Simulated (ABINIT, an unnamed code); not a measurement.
## MgO (P6_3mc): G0W0 on several meshes in ABINIT

Aim: the GW shift of MgO (P6_3mc) against the k mesh.

Method: PBEsol and many-body steps on it, plane waves, in ABINIT 10.8.3.

### Step 1. Set-up

Symmetry: P6_3mc, No. 186, hexagonal system. The conventional cell has a = 3.308 Å, b = 3.308 Å, c = 4.983 Å, α = 90.00°, β = 90.00°, γ = 120.00°. Nearest to Mg lie 4 O at 1.97 to 1.99 Å. Nearest to O lie 4 Mg at 1.97 to 1.99 Å. Farther neighbours and most contacts between anions are not listed.

The cell and positions are those that the Materials Project relaxed with its own functionals (PBE, PBE+U or r2SCAN), kept fixed. This is not the form that MgO usually takes at ambient conditions.

### Step 2. Empty states on the mesh, 3×3×2 mesh, 164 bands

This step: ABINIT 10.8.3; DFT, PBEsol, plane waves, norm-conserving pseudopotentials.

The sums over transitions need many empty states on a uniform mesh; this step solves for them.

run.abi

```
acell 3*1.0 Angstrom
rprim 
  3.307786986490 0.000000000027 0.000000000000
  -1.653893493269 2.864627560595 0.000000000000
  0.000000000000 0.000000000000 4.982881670000
ntypat 2
znucl 12 8
natom 4
typat 1 1 2 2
xred 
  0.333333333333 0.666666666667 0.002159740000
  0.666666666667 0.333333333333 0.502159740000
  0.333333333333 0.666666666667 0.402440260000
  0.666666666667 0.333333333333 0.902440260000
pp_dirpath "pseudos"
pseudos "Mg.upf, O.upf"
ecut 38
ngkpt 3 3 2
nshiftk 1
shiftk 0 0 0
kptopt 1
chksymbreak 0
irdden 1
istwfk *1
nband 164
prtvol 0
optdriver 6
gwr_task "HDIAGO"
paral_kgb 0
occopt 1
indata_prefix "in"
outdata_prefix "out"
tmpdata_prefix "tmp"
```

The run is started by

```console
> OMP_NUM_THREADS=1 mpirun -n 4 abinit run.abi > log
```

Numbers of over 12 decimals in the logs are rounded to 6 here.

The program printed:

```text
.Version 10.8.3 of ABINIT. v10.8.2 released Aug 2026.

 Symmetries : space group P6_3 m c (#186); Bravais hP (primitive hexag.)
[... echo of the input left out ...]
== DATASET  1 ==================================================================
-   mpi_nproc: 4, omp_nthreads: 1 (-1 if OMP is not activated)

--- !DatasetInfo
iteration_state: {dtset: 1, }
dimensions: {natom: 4, nkpt: 6, mband: 164, nsppol: 1, nspinor: 1, nspden: 1, mpw: 3588, }
cutoff_energies: {ecut:  38.0, pawecutdg:  -1.0, }
[...]
Direct band gap semiconductor
 Fundamental gap:     3.365 (eV)
   VBM:     2.259 (eV) at k: [ 0.0000E+00,  0.0000E+00,  0.0000E+00]
   CBM:     5.624 (eV) at k: [ 0.0000E+00,  0.0000E+00,  0.0000E+00]
 Direct gap:         3.365 (eV) at k: [ 0.0000E+00,  0.0000E+00,  0.0000E+00]

== END DATASET(S) ==============================================================
================================================================================

 -outvars: echo values of variables after computation  --------
           etotal      0.0000000000E+00
            nband         164
             nkpt           6
          spgroup         186
 [... the other variables as echoed above ...]

 Calculation completed.
```

It took 62 s on 4 MPI ranks of Arm Neoverse V1, shared host; peak memory 3 GiB; 4.1 min of CPU time.

Numbers from this step:

* gap: 3.365 eV
* k of the valence top: 0, 0, 0
* k of the conduction bottom: 0, 0, 0
* least direct gap: 3.365 eV
* k points computed: 6
* lowest point of the top converged band, above the valence top: 109.8746 eV

On this mesh the gap is 3.365 eV.

The density comes from a self-consistent run that is not shown.

### Step 3. Screening, 3×3×2 mesh, 73 bands, screening to 141.5 eV

The RPA dielectric matrix is built and inverted for each q.

This step: RPA screening on PBEsol, plane waves, norm-conserving pseudopotentials.

Edit run.abi of step 2 so:

```diff
@@ -22,10 +22,11 @@
 chksymbreak 0
-irdden 1
 istwfk *1
-nband 164
-prtvol 0
-optdriver 6
-gwr_task "HDIAGO"
-paral_kgb 0
 occopt 1
+irdwfk 1
+optdriver 3
+nband 73
+ecuteps 5.2
+inclvkb 2
+awtr 1
+symchi 1
 indata_prefix "in"
```

The program printed:

```text
.Version 10.8.3 of ABINIT. v10.8.2 released Aug 2026.

 Symmetries : space group P6_3 m c (#186); Bravais hP (primitive hexag.)
[... echo of the input left out ...]
== DATASET  1 ==================================================================
-   mpi_nproc: 4, omp_nthreads: 1 (-1 if OMP is not activated)

--- !DatasetInfo
iteration_state: {dtset: 1, }
dimensions: {natom: 4, nkpt: 6, mband: 73, nsppol: 1, nspinor: 1, nspden: 1, mpw: 3588, }
cutoff_energies: {ecut:  38.0, pawecutdg:  -1.0, }
electrons: {nelect:   3.20000000E+01, charge:   0.00000000E+00, occopt:   1.00000000E+00, tsmear:   1.00000000E-02, }

 SCREENING: Calculation of the susceptibility and dielectric matrices

 Based on a program developped by R.W. Godby, V. Olevano, G. Onida, and L. Reining.
 Incorporated in ABINIT by V. Olevano, G.-M. Rignanese, and M. Torrent.
.Using double precision arithmetic ; gwpc =  8

[... cell and pseudopotentials left out ...]
--------------------------------------------------------------------------------

 ==== K-mesh for the wavefunctions ====
 Number of points in the irreducible wedge :     6
[... list of points left out ...]
 Together with 12 symmetry operations and time-reversal symmetry
 yields    18 points in the full Brillouin Zone.

 ==== Q-mesh for the screening function ====
 Number of points in the irreducible wedge :     6
[... list of points left out ...]
 Together with 12 symmetry operations and time-reversal symmetry
 yields    18 points in the full Brillouin Zone.

 setmesh: FFT mesh size selected  =    24x   24x   36
          total number of points  =        20736

 vcoul_init : cutoff-mode = AUXILIARY_FUNCTION
 q-points for optical limit:   1
     1)      0.000010    0.000020    0.000030

- screening: taking advantage of time-reversal symmetry
- Maximum band index for partially occupied states nbvw = 16
- Remaining bands to be divided among processors   nbcw = 57
- Number of bands treated by each node ~14

 Number of electrons calculated from density =   32.0000; Expected =   32.0000
 average of density, n =  0.100431
 r_s =    1.3346
 omega_plasma =   30.5696 [eV]

 calculating chi0 at frequencies [eV] :
  1    0.000000E+00    0.000000E+00
  2    0.000000E+00    3.056956E+01

--------------------------------------------------------------------------------
  q-point number  1        q = ( 0.000000, 0.000000, 0.000000) [r.l.u.]
--------------------------------------------------------------------------------
[... chi0 elements left out ...]
 For q-point:  0.000010 0.000020 0.000030
  dielectric constant =   3.1514
  dielectric constant without local fields =   3.3918

  Average fulfillment of the sum rule on Im[epsilon] for q-point    1 :     42.34  [%]
[... wings left out ...]
  q-point number  2        q = ( 0.333333, 0.000000, 0.000000) [r.l.u.]
--------------------------------------------------------------------------------
[... chi0 elements left out ...]
  Average fulfillment of the sum rule on Im[epsilon] for q-point    2 :     48.32  [%]

 [... 4 further q-points ...]
```

Run time: 9 s. Hardware: 4 MPI ranks; peak memory 0.54 GiB; 36 s of CPU time.

This step gave:

- ε∞ with local fields, on this mesh, along the program's q direction: 3.151
- the same without local fields: 3.392
- plasma frequency: 30.57 eV
- plane waves in the screening matrix: 183

Local fields lower ε∞ by 7 %. On a Γ-centred mesh this coarse the value itself is usually too large, while a short band sum pulls it down.

### Step 4. 3×3×2

The self-energy is evaluated for the states that the input lists, and the levels follow from it, in one-shot runs by the linearised quasiparticle equation.

This step: G0W0 on PBEsol, plane waves, norm-conserving pseudopotentials.

Edit run.abi of step 3 so:

```diff
@@ -25,8 +25,15 @@
 irdwfk 1
-optdriver 3
+optdriver 4
 nband 73
+gwcalctyp 0
+ecutsigx 38
+symsigma 1
+nkptgw 1
+kptgw 
+  0.0000000000 0.0000000000 0.0000000000
+bdgw 
+  14 18
 ecuteps 5.2
-inclvkb 2
-awtr 1
-symchi 1
+irdscr 1
+ppmodel 1
 indata_prefix "in"
```

The program printed:

```text
.Version 10.8.3 of ABINIT. v10.8.2 released Aug 2026.

 Symmetries : space group P6_3 m c (#186); Bravais hP (primitive hexag.)
[... echo of the input left out ...]
== DATASET  1 ==================================================================
-   mpi_nproc: 4, omp_nthreads: 1 (-1 if OMP is not activated)

--- !DatasetInfo
iteration_state: {dtset: 1, }
dimensions: {natom: 4, nkpt: 6, mband: 73, nsppol: 1, nspinor: 1, nspden: 1, mpw: 3588, }
cutoff_energies: {ecut:  38.0, pawecutdg:  -1.0, }
electrons: {nelect:   3.20000000E+01, charge:   0.00000000E+00, occopt:   1.00000000E+00, tsmear:   1.00000000E-02, }

 SIGMA: Calculation of the GW corrections

 Based on a program developped by R.W. Godby, V. Olevano, G. Onida, and L. Reining.
 Incorporated in ABINIT by V. Olevano, G.-M. Rignanese, and M. Torrent.
.Using double precision arithmetic ; gwpc =  8

[... cell and pseudopotentials left out ...]
--------------------------------------------------------------------------------

 ==== K-mesh for the wavefunctions ====
 Number of points in the irreducible wedge :     6
[... list of points left out ...]
 Together with 12 symmetry operations and time-reversal symmetry
 yields    18 points in the full Brillouin Zone.

 ==== Q-mesh for screening function ====
 Number of points in the irreducible wedge :     6
[... list of points left out ...]
 Together with 12 symmetry operations and time-reversal symmetry
 yields    18 points in the full Brillouin Zone.

 vcoul_init : cutoff-mode = AUXILIARY_FUNCTION
 q-points for optical limit:   1
     1)      0.000010    0.000020    0.000030
 setmesh: FFT mesh size selected  =    32x   32x   54
          total number of points  =        55296

 Number of electrons calculated from density =   32.0000; Expected =   32.0000
 average of density, n =  0.100431
 r_s =    1.3346
 omega_plasma =   30.5696 [eV]

 === KS Band Gaps ===
  >>>> For spin  1
   Minimum direct gap =   3.3649 [eV], located at k-point      :   0.0000  0.0000  0.0000
   Fundamental gap    =   3.3649 [eV], Top of valence bands at :   0.0000  0.0000  0.0000
                                       Bottom of conduction at :   0.0000  0.0000  0.0000
 SIGMA fundamental parameters:
 PLASMON POLE MODEL  1
 number of plane-waves for SigmaX                 3549
 number of plane-waves for SigmaC and W            183
 number of plane-waves for wavefunctions          3549
 number of bands                                    73
 number of independent spin polarizations            1
 number of spinorial components                      1
 number of k-points in IBZ                           6
 number of q-points in IBZ                           6
 number of symmetry operations                      12
 number of k-points in BZ                           18
 number of q-points in BZ                           18
 number of frequencies for dSigma/dE                 9
 frequency step for dSigma/dE [eV]                0.25
 number of omega for Sigma on real axis              0
 max omega for Sigma on real axis  [eV]           0.00
 zcut for avoiding poles [eV]                     0.10

 EPSILON^-1 parameters (SCR file):
 dimension of the eps^-1 matrix on file            183
 dimension of the eps^-1 matrix used               183
 number of plane-waves for wavefunctions          3549
 number of bands                                    73
 number of q-points in IBZ                           6
 number of frequencies                               2
 number of real frequencies                          1
 number of imag frequencies                          1

 matrix elements of self-energy operator (all in [eV])

 Perturbative Calculation

--- !SelfEnergy_ee
iteration_state: {dtset: 1, }
kpoint     : [   0.000,    0.000,    0.000, ]
spin       : 1
KS_gap     :    3.365
QP_gap     :    5.313
Delta_QP_KS:    1.948
data: !SigmaeeData |
     Band     E0 <VxcDFT>   SigX SigC(E0)      Z dSigC/dE  Sig(E)    E-E0       E
       14   1.814 -19.089 -24.713   4.406   0.789  -0.267 -20.050  -0.961   0.853
       15   1.814 -19.089 -24.713   4.406   0.789  -0.267 -20.050  -0.961   0.853
       16   2.259 -19.448 -24.889   4.360   0.791  -0.265 -20.303  -0.855   1.404
       17   5.624 -10.879  -6.575  -3.021   0.852  -0.173  -9.785   1.094   6.717
       18  10.677 -10.754  -5.463  -3.591   0.854  -0.171  -9.302   1.451  12.129

== END DATASET(S) ==============================================================
================================================================================

 -outvars: echo values of variables after computation  --------
           etotal      0.0000000000E+00
            nband          73
             nkpt           6
          spgroup         186
 [... the other variables as echoed above ...]

 Calculation completed.
```

It took 3.3 s on 4 MPI ranks; peak memory 0.47 GiB.

Numbers from this step:

```yaml
g0w0_gap_on_the_points_computed: 5.313 eV
starting_gap_on_the_mesh: 3.365 eV
k_of_the_valence_top: 0, 0, 0
k_of_the_conduction_bottom: 0, 0, 0
z_at_the_valence_top: 0.791
z_at_the_conduction_bottom: 0.852
least_direct_g0w0_gap_on_the_computed_points: 5.313 eV
```

The gap on the mesh goes from 3.36 eV to 5.31 eV, a correction of +1.95 eV.

### Step 5. Empty states on the mesh, 6×6×4 mesh, 79 bands

This step: DFT, PBEsol, plane waves, norm-conserving pseudopotentials.

Edit run.abi of step 4 so:

```diff
@@ -17,3 +17,3 @@
 ecut 38
-ngkpt 3 3 2
+ngkpt 6 6 4
 nshiftk 1
@@ -22,18 +22,10 @@
 chksymbreak 0
+iscf -2
+irdden 1
 istwfk *1
-occopt 1
-irdwfk 1
-optdriver 4
-nband 73
-gwcalctyp 0
-ecutsigx 38
-symsigma 1
-nkptgw 1
-kptgw 
-  0.0000000000 0.0000000000 0.0000000000
-bdgw 
-  14 18
-ecuteps 5.2
-irdscr 1
-ppmodel 1
+nband 79
+nbdbuf 6
+tolwfr 1e-09
+nstep 60
+prtvol 0
 indata_prefix "in"
```

The program printed:

```text
.Version 10.8.3 of ABINIT. v10.8.2 released Aug 2026.

 Symmetries : space group P6_3 m c (#186); Bravais hP (primitive hexag.)
[... echo of the input left out ...]
== DATASET  1 ==================================================================
-   mpi_nproc: 4, omp_nthreads: 1 (-1 if OMP is not activated)

--- !DatasetInfo
iteration_state: {dtset: 1, }
dimensions: {natom: 4, nkpt: 21, mband: 79, nsppol: 1, nspinor: 1, nspden: 1, mpw: 3588, }
cutoff_energies: {ecut:  38.0, pawecutdg:  -1.0, }
[...]
1.97660    2.00321    2.05915    2.05915    2.07488    2.07488    2.10377    2.10377
   2.13014    2.19403    2.21817    2.21817    2.25368    2.34272    2.35524    2.35524
   2.38301    2.38301    2.40675    2.44609    2.44625    2.45442    2.46449
 prteigrs : prtvol=0 or 1, do not print more k-points.

== END DATASET(S) ==============================================================
================================================================================

 -outvars: echo values of variables after computation  --------
            nband          79
             nkpt          21
          spgroup         186
 [... the other variables as echoed above ...]

 Calculation completed.
```

Run time: 34 s. Hardware: 4 MPI ranks; peak memory 0.34 GiB.

This step gave:

| Quantity | Value |
| --- | --- |
| gap | 3.365 eV |
| k of the valence top | 0, 0, 0 |
| k of the conduction bottom | 0, 0, 0 |
| least direct gap | 3.365 eV |
| k points computed | 21 |
| lowest point of the top converged band, above the valence top | 59.3627 eV |

On this mesh the gap is 3.365 eV.

(Part 1 of 2 ends here.)

[Paths, hosts, dates, memory and timing lines, banners, echoed tables and standing remarks are left out of the program output.]

[Logs are printed without paths, hosts, clocks, repeated set-up lines and the standing remarks that a program may print on its own settings, such as how far it seeks lower states.]

[Runs of the session that timed out or met a known fault of the program may be left out.]

[Hosts, paths, dates, database ids (printed as entryN), source tags and the programs' standing remarks are cut or masked in the printed files.]

[G0W0 gaps are taken among the corrected bands and points alone; a level outside them can change the order at an edge.]

[Where the unnamed code stands beside ABINIT at settings called matched, ABINIT's density can come from a denser mesh and the files from another edition; pairs whose starting gaps differed by over 0.03 eV were left out, so agreement reads better than it is.]
